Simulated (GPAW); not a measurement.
# Magnetic state of Ba3Mn2O8 from several starts

Wanted: the moments of Ba3Mn2O8 and the energy of each order that was tried.

Method: PBE with U = 4 eV on Mn d; plane waves with GPAW's PAW setups, scalar-relativistic, in GPAW 26.7.0.

## (1) The starting structure

The structure is trigonal, space group R-3m (No. 166). The conventional cell has a = 5.711 Å, b = 5.711 Å, c = 21.444 Å, α = 90.00°, β = 90.00°, γ = 120.00°. Nearest to Ba lie 12 O at 2.76 to 3.30 Å. Nearest to Ba lie 10 O at 2.62 to 2.91 Å. Nearest to Mn lie 4 O at 1.67 to 1.71 Å. O has 1 Mn at 1.71 Å and 4 Ba at 2.76 to 2.91 Å nearest. Nearest to O lie 1 Mn at 1.67 Å and 4 Ba at 2.62 to 3.30 Å. Farther neighbours and most contacts between anions are not listed.

Structure file:

```
Ba Mn O
1.0
     2.85536    1.64855    7.14794
    -2.85536    1.64855    7.14794
     0.00000   -3.29709    7.14794
Ba Mn O
3 2 8
Direct
  0.00000 0.00000 0.00000
  0.20692 0.20692 0.20692
  0.79308 0.79308 0.79308
  0.40708 0.40708 0.40708
  0.59292 0.59292 0.59292
  0.72713 0.72713 0.24188
  0.24188 0.72713 0.72713
  0.72713 0.24188 0.72713
  0.75812 0.27287 0.27287
  0.27287 0.27287 0.75812
  0.27287 0.75812 0.27287
  0.32914 0.32914 0.32914
  0.67086 0.67086 0.67086
```

## (2) Order 1, typed as ferro ++

The parallel start comes first: it fits the smallest cell, keeps the most symmetry and shows whether parallel moments form. A Hubbard U of customary size acts on the open shell; it was not fitted to this crystal.

The input, order1.py:

```python
import json
import numpy as np
from ase import Atoms
from ase.parallel import paropen, parprint
from gpaw import GPAW

atoms = Atoms(['Ba', 'Ba', 'Ba', 'Mn', 'Mn', 'O', 'O', 'O', 'O', 'O', 'O', 'O', 'O'],
    cell=[[2.855364, 1.64854517, 7.14794333],
         [-2.855364, 1.64854517, 7.14794333],
         [0.0, -3.29709035, 7.14794333]],
    scaled_positions=[[0.0, 0.0, 0.0],
         [0.20692, 0.20692, 0.20692],
         [0.79308, 0.79308, 0.79308],
         [0.40708, 0.40708, 0.40708],
         [0.59292, 0.59292, 0.59292],
         [0.72713, 0.72713, 0.24188],
         [0.24188, 0.72713, 0.72713],
         [0.72713, 0.24188, 0.72713],
         [0.75812, 0.27287, 0.27287],
         [0.27287, 0.27287, 0.75812],
         [0.27287, 0.75812, 0.27287],
         [0.32914, 0.32914, 0.32914],
         [0.67086, 0.67086, 0.67086]],
    pbc=True,
    magmoms=[0.0, 0.0, 0.0, 4.5, 4.5, 0.0, 0.0, 0.0, 0.0, 0.0, 0.0, 0.0, 0.0])
atoms.calc = GPAW(mode={'name': 'pw', 'ecut': 700},
    xc='PBE',
    kpts={'size': (6, 6, 6), 'gamma': True},
    occupations={'name': 'fermi-dirac', 'width': 0.05},
    convergence={'density': 1e-05, 'energy': 1e-05},
    maxiter=200,
    setups={'Mn': ':d,4.0'},
    symmetry={'tolerance': 1e-4},
    txt='order1.txt')
e = atoms.get_potential_energy(force_consistent=True)
res = {'free_energy': e, 'energy_sigma0': atoms.get_potential_energy(), 'fermi_energy': atoms.calc.get_fermi_level()}
res['moments'] = atoms.get_magnetic_moments().tolist()
res['total'] = atoms.get_magnetic_moment()
parprint('site moments (muB):', np.round(res['moments'], 3))
parprint(f"total moment: {res['total']:.3f} muB")
parprint(f'free energy: {e:.6f} eV')
atoms.calc.write('order1.gpw')
with paropen('results.json', 'w') as f:
    json.dump(res, f)
```

On the command line:

```
$ OMP_NUM_THREADS=1 mpirun -n 4 gpaw python order1.py > order1.log
```

Numbers of over 12 decimals in the logs are rounded to 6 here.

Output:

```text
site moments (muB): [ 4.000e-03  1.000e-03  1.000e-03  1.927e+00  1.927e+00  3.000e-03
  3.000e-03  3.000e-03  3.000e-03  3.000e-03  3.000e-03 -3.000e-03
 -3.000e-03]
total moment: 4.000 muB
free energy: -89.458414 eV

--- order1.txt ---
Input parameters:
  mode=PW(ecut=700),
  convergence={'density': 1e-05, 'energy': 1e-05},
  kpts=MonkhorstPack(size=(6, 6, 6), gamma=True),
  maxiter=200,
  occupations=Occupations(name='fermi-dirac', width=0.05),
  setups={'Mn': ':d,4.0'},
  symmetry=Symmetry(tolerance=0.0001),
  xc=XC(name='PBE')

Diagonalizing LCAO Hamiltonian
Converting LCAO to pw mode

           Ba

           O

           Mn
        O      O

        O      O
           OMn

            O

            Ba

            Ba

Atoms  # Å, Bohr magnetons
|    | symbol |         x |         y |         z |    initial magnetic moments |
|----|--------|-----------|-----------|-----------|-----------------------------|
|  0 |     Ba |  0.000000 |  0.000000 |  0.000000 | ( 0.0000,  0.0000,  0.0000) |
|  1 |     Ba |  0.000000 | -0.000000 |  4.437157 | ( 0.0000,  0.0000,  0.0000) |
|  2 |     Ba |  0.000000 | -0.000000 | 17.006673 | ( 0.0000,  0.0000,  0.0000) |
|  3 |     Mn |  0.000000 | -0.000000 |  8.729354 | ( 0.0000,  0.0000,  4.5000) |
|  4 |     Mn | -0.000000 | -0.000000 | 12.714476 | ( 0.0000,  0.0000,  4.5000) |
|  5 |      O |  0.000000 |  1.599913 | 12.123913 | ( 0.0000,  0.0000,  0.0000) |
|  6 |      O | -1.385565 | -0.799957 | 12.123913 | ( 0.0000,  0.0000,  0.0000) |
|  7 |      O |  1.385565 | -0.799957 | 12.123913 | ( 0.0000,  0.0000,  0.0000) |
|  8 |      O |  1.385565 |  0.799957 |  9.319917 | ( 0.0000,  0.0000,  0.0000) |
|  9 |      O | -0.000000 | -1.599913 |  9.319917 | ( 0.0000,  0.0000,  0.0000) |
| 10 |      O | -1.385565 |  0.799957 |  9.319917 | ( 0.0000,  0.0000,  0.0000) |
| 11 |      O |  0.000000 | -0.000000 |  7.058022 | ( 0.0000,  0.0000,  0.0000) |
| 12 |      O | -0.000000 | -0.000000 | 14.385808 | ( 0.0000,  0.0000,  0.0000) |

Unit cell  # Å
| periodic |         x |         y |        z |  lengths |    angles |
|----------|-----------|-----------|----------|----------|-----------|
|      yes |  2.855364 |  1.648545 | 7.147943 | 7.871715 | 42.536786 |
|      yes | -2.855364 |  1.648545 | 7.147943 | 7.871715 | 42.536786 |
|      yes |  0.000000 | -3.297090 | 7.147943 | 7.871715 | 42.536786 |

Number of symmetries: 12

BZ-sampling:
  Number of BZ points: 216
  Number of IBZ points: 32

  Monkhorst-Pack size: [6, 6, 6]
  Monkhorst-Pack shift: [0.083333, 0.083333, 0.083333]

K-points  # in reciprocal-cell coordinates
|     |                                coordinates |     weight |
|-----|--------------------------------------------|------------|
|   0 | (  0.00000000,   0.00000000,   0.00000000) | 0.00462963 |
|   1 | (  0.16666667,   0.00000000,  -0.16666667) | 0.02777778 |
|   2 | (  0.16666667,   0.00000000,   0.00000000) | 0.02777778 |
|   3 | (  0.16666667,   0.16666667,  -0.16666667) | 0.02777778 |
|   4 | (  0.16666667,   0.16666667,   0.00000000) | 0.02777778 |
|   5 | (  0.16666667,   0.16666667,   0.16666667) | 0.00925926 |
|   6 | (  0.33333333,  -0.16666667,  -0.16666667) | 0.02777778 |
|   7 | (  0.33333333,   0.00000000,  -0.33333333) | 0.02777778 |
|   8 | (  0.33333333,   0.00000000,  -0.16666667) | 0.05555556 |
|   9 | (  0.33333333,   0.00000000,   0.00000000) | 0.02777778 |
| ... |                                            |            |
|  31 | (  0.50000000,   0.50000000,   0.50000000) | 0.00462963 |

Plane wave coefficients: 8545
Cutoff: 700.0 eV

Spin-components: 2 (collinear spins)
Bands:           73
Projectors:      70
Spin-degeneracy: 1
Datatype:        complex128

Parallelization:
  kpt:    4
  domain: 1
  band:   1

Density:
  Valence electrons: 108.0
  Components: 2
  Grid points: [49 49 49]
  Charge: 0.0  # |e|

Potential:
  Grid points: [49 49 49]

species:
  Ba:
    name:    Barium
    Z:       56.0
    valence: 10
    core:    46
    charge:  0.0  # [|e|]
    compensation charges:
      type: gauss
      rc: 0.37  # [Å]
      lmax: 2
    cutoffs:
      filter: 2.06  # [Å]
      core: 2.33  # [Å]
    projectors
    | kind |    occ | energy [eV] | rcut [Å] |
    |------|--------|-------------|----------|
    |   5s |  2.000 |     -33.644 |    1.164 |
    |   6s |  2.000 |      -3.229 |    1.164 |
    |   5p |  6.000 |     -18.744 |    1.164 |
    |    p |        |       0.000 |    1.164 |
    |    d |        |       0.000 |    1.164 |
    |    d |        |      27.211 |    1.164 |

    Using partial waves for Ba as LCAO basis

  Mn:
    name:    Manganese
    Z:       25.0
    valence: 15
    core:    10
    charge:  0.0  # [|e|]
    Hubbard: {U: 4.0,  # eV
              l: 2,
              scale: True}
    compensation charges:
      type: gauss
      rc: 0.38  # [Å]
      lmax: 2
    cutoffs:
      filter: 2.14  # [Å]
      core: 0.86  # [Å]
    projectors
    | kind |    occ | energy [eV] | rcut [Å] |
    |------|--------|-------------|----------|
    |   3s |  2.000 |     -85.859 |    1.275 |
    |   4s |  2.000 |      -5.106 |    1.275 |
    |   3p |  6.000 |     -54.597 |    1.281 |
    |   4p |  0.000 |      -1.371 |    1.281 |
    |   3d |  5.000 |      -6.771 |    1.138 |
    |    d |        |      20.441 |    1.138 |

    Using partial waves for Mn as LCAO basis

  O:
    name:    Oxygen
    Z:       8.0
    valence: 6
    core:    2
    charge:  0.0  # [|e|]
    compensation charges:
      type: gauss
      rc: 0.21  # [Å]
      lmax: 2
    cutoffs:
      filter: 1.17  # [Å]
      core: 0.83  # [Å]
    projectors
    | kind |    occ | energy [eV] | rcut [Å] |
    |------|--------|-------------|----------|
    |   2s |  2.000 |     -23.961 |    0.688 |
    |   2p |  4.000 |      -9.029 |    0.598 |
    |    s |        |       3.251 |    0.688 |
    |    p |        |      18.182 |    0.598 |
    |    d |        |       0.000 |    0.619 |

    Using partial waves for O as LCAO basis

Reference energy: -743188.522088  # eV

eigensolver:
  PPCG
  Converge bands: occupied
  niter=2

density mixing:
  MSR1-Mixer
  Pratt-step length: 0.05
  Maximum mixing coefficient: 0.75
  Old densities: 10
  SVD Regularization: 0.005
  Good broyden scale: 1.0
  Trust region scale: 1.0
  Backstep threshold: 4.0
  History deletion threshold: 6.0
  Fourier metric: weight=20.0, sigma=0.015

occupation numbers:
  Fermi-Dirac:
    width: 0.0500  # eV

poisson solver:
  ecut: 5600.0  # eV

xc functional:
  name: PBE with 2 nearest neighbor stencil

convergence criteria:
- Maximum integral of absolute [dens]ity change: 1e-05 electrons / valence electron
- Maximum [total energy] change in last 3 cyles: 1e-05 eV / valence electron
- Maximum integral of absolute [eigenst]ate change: 4e-08 eV^2 / valence electron
maximum number of iterations: 200

SCF iterations
|iter     |      energy | eigst |  dens |  magmom |
|---------|-------------|-------|-------|---------|
|iter:   1|       0s |  -94.958505 | +0.44 |       |  +9.0338|
|iter:   2|      30s |  -91.545822 | -0.82 | -0.77 |  +8.7821|
|iter:   3|      60s |  -87.484872 | -0.49 | -0.85 |  +7.2198|
|iter:   4|      90s |  -88.242185 | -1.25 | -1.19 |  +6.0834|
|iter:   5|     120s |  -88.720382 | -1.75 | -1.33 |  +5.0697|
|iter:   6|     149s |  -89.386346 | -1.63 | -1.60 |  +4.0668|
|iter:   7|     179s |  -89.321167 | -1.90 | -1.71 |  +3.8000|
|iter:   8|     209s |  -89.433181 | -2.63 | -1.96 |  +3.8890|
|iter:   9|     238s |  -89.457585 | -2.70 | -2.23 |  +4.0258|
|iter:  10|     268s |  -89.458292 | -4.07 | -2.71 |  +4.0134|
|iter:  11|     298s |  -89.458402c| -4.98 | -3.24 |  +4.0049|
|iter:  12|     328s |  -89.458411c| -6.01 | -3.74 |  +4.0015|
|iter:  13|     358s |  -89.458413c| -6.85 | -4.12 |  +3.9999|
|iter:  14|     389s |  -89.458414c| -7.62c| -4.67 |  +3.9999|
|iter:  15|     403s |  -89.458414c| -8.07c| -5.16c|  +3.9999|

Converged in 15 steps
Energy contributions relative to reference atoms: (reference = -743188.522088)

Energy contributions:
  Kinetic:          97.501281
  Coulomb:        -100.622248
  Zero:              1.646504
  External:          0.000000
  Xc:              -87.983951
  Entropy:          -0.000000
  Spinorbit:         0.000000
  ----------------------------
  Free energy:     -89.458414
  Extrapolated:    -89.458414

dipole moment: (0.000000, 0.000000, -129.691226)  # |e|*Ang

Total magnetic moment: (0.000000, 0.000000, 3.999946)

Local magnetic moments
|        x |        y |         z |
|----------|----------|-----------|
| 0.000000 | 0.000000 |  0.003875 |  # Ba   0
| 0.000000 | 0.000000 |  0.000840 |  # Ba   1
| 0.000000 | 0.000000 |  0.000840 |  # Ba   2
| 0.000000 | 0.000000 |  1.926544 |  # Mn   3
| 0.000000 | 0.000000 |  1.926544 |  # Mn   4
| 0.000000 | 0.000000 |  0.002642 |  # O    5
| 0.000000 | 0.000000 |  0.002642 |  # O    6
| 0.000000 | 0.000000 |  0.002642 |  # O    7
| 0.000000 | 0.000000 |  0.002642 |  # O    8
| 0.000000 | 0.000000 |  0.002642 |  # O    9
| 0.000000 | 0.000000 |  0.002642 |  # O   10
| 0.000000 | 0.000000 | -0.003181 |  # O   11
| 0.000000 | 0.000000 | -0.003181 |  # O   12

Fermi level: 6.778
Eigenvalues  # (at kpt = [0.000, 0.000, 0.000])
| band index |      eig [eV] | occ [0-1] |      eig [eV] | occ [0-1] |
|------------|---------------|-----------|---------------|-----------|
|          0 |       -75.179 |     1.000 |       -72.913 |     1.000 |
|        ... |               |           |               |           |
|         46 |         4.462 |     1.000 |         4.580 |     1.000 |
|         47 |         4.462 |     1.000 |         4.580 |     1.000 |
|         48 |         4.474 |     1.000 |         4.581 |     1.000 |
|         49 |         4.474 |     1.000 |         4.581 |     1.000 |
|         50 |         4.542 |     1.000 |         4.658 |     1.000 |
|         51 |         4.734 |     1.000 |         4.851 |     1.000 |
|         52 |         5.469 |     1.000 |         9.174 |     0.000 |
|         53 |         5.471 |     1.000 |         9.174 |     0.000 |
|         54 |         5.489 |     1.000 |         9.252 |     0.000 |
|         55 |         5.491 |     1.000 |         9.254 |     0.000 |
|         56 |         8.296 |     0.000 |         9.396 |     0.000 |
|         57 |         8.469 |     0.000 |         9.555 |     0.000 |
|         58 |         8.472 |     0.000 |         9.555 |     0.000 |
|         59 |         8.510 |     0.000 |         9.655 |     0.000 |
|         60 |         8.513 |     0.000 |         9.657 |     0.000 |
|         61 |         8.535 |     0.000 |         9.682 |     0.000 |
|        ... |               |           |               |           |
|         72 |        15.479 |     0.000 |        15.481 |     0.000 |

Gap: 1.941 eV
Transition (v -> c):
  (s=0, k=7, n=55, [0.33, 0.00, -0.33]) -> (s=0, k=28, n=56, [0.50, 0.50, 0.00])
Direct/indirect transitions are different
Direct gap: 2.030 eV
Transition at: (s=0, k=6, n=55, [0.33, -0.17, -0.17])
```

It took 7.5 min on 4 MPI ranks of Arm Neoverse V2, shared host; peak memory 2.8 GiB.

Spin moment in the augmentation sphere by atom:

```csv
atom,spin moment in the augmentation sphere (μB)
Ba1,0.00
Ba2,0.00
Ba3,0.00
Mn4,1.93
Mn5,1.93
O6,0.00
O7,0.00
O8,0.00
O9,0.00
O10,0.00
O11,0.00
O12,0.00
O13,0.00
```

Numbers from this step:

- magnetization: 4.000 μB
- final state: ferromagnetic

After 15 cycles the largest moment stands at 1.93 μB.

(Part 1 of 2 ends here.)

[Logs and program files are shortened in this print: banners, set-up blocks, solver, clock and traceback lines can be left out without a mark of their own.]

[Logs are printed without paths, hosts, clocks, repeated set-up lines and the standing remarks that a program may print on its own settings, such as how far it seeks lower states.]

[Hosts, paths, dates, database ids (printed as entryN), source tags and the programs' standing remarks are cut or masked in the printed files.]

[Where a cell is said to come from a database of computed structures, the database is the Materials Project.]
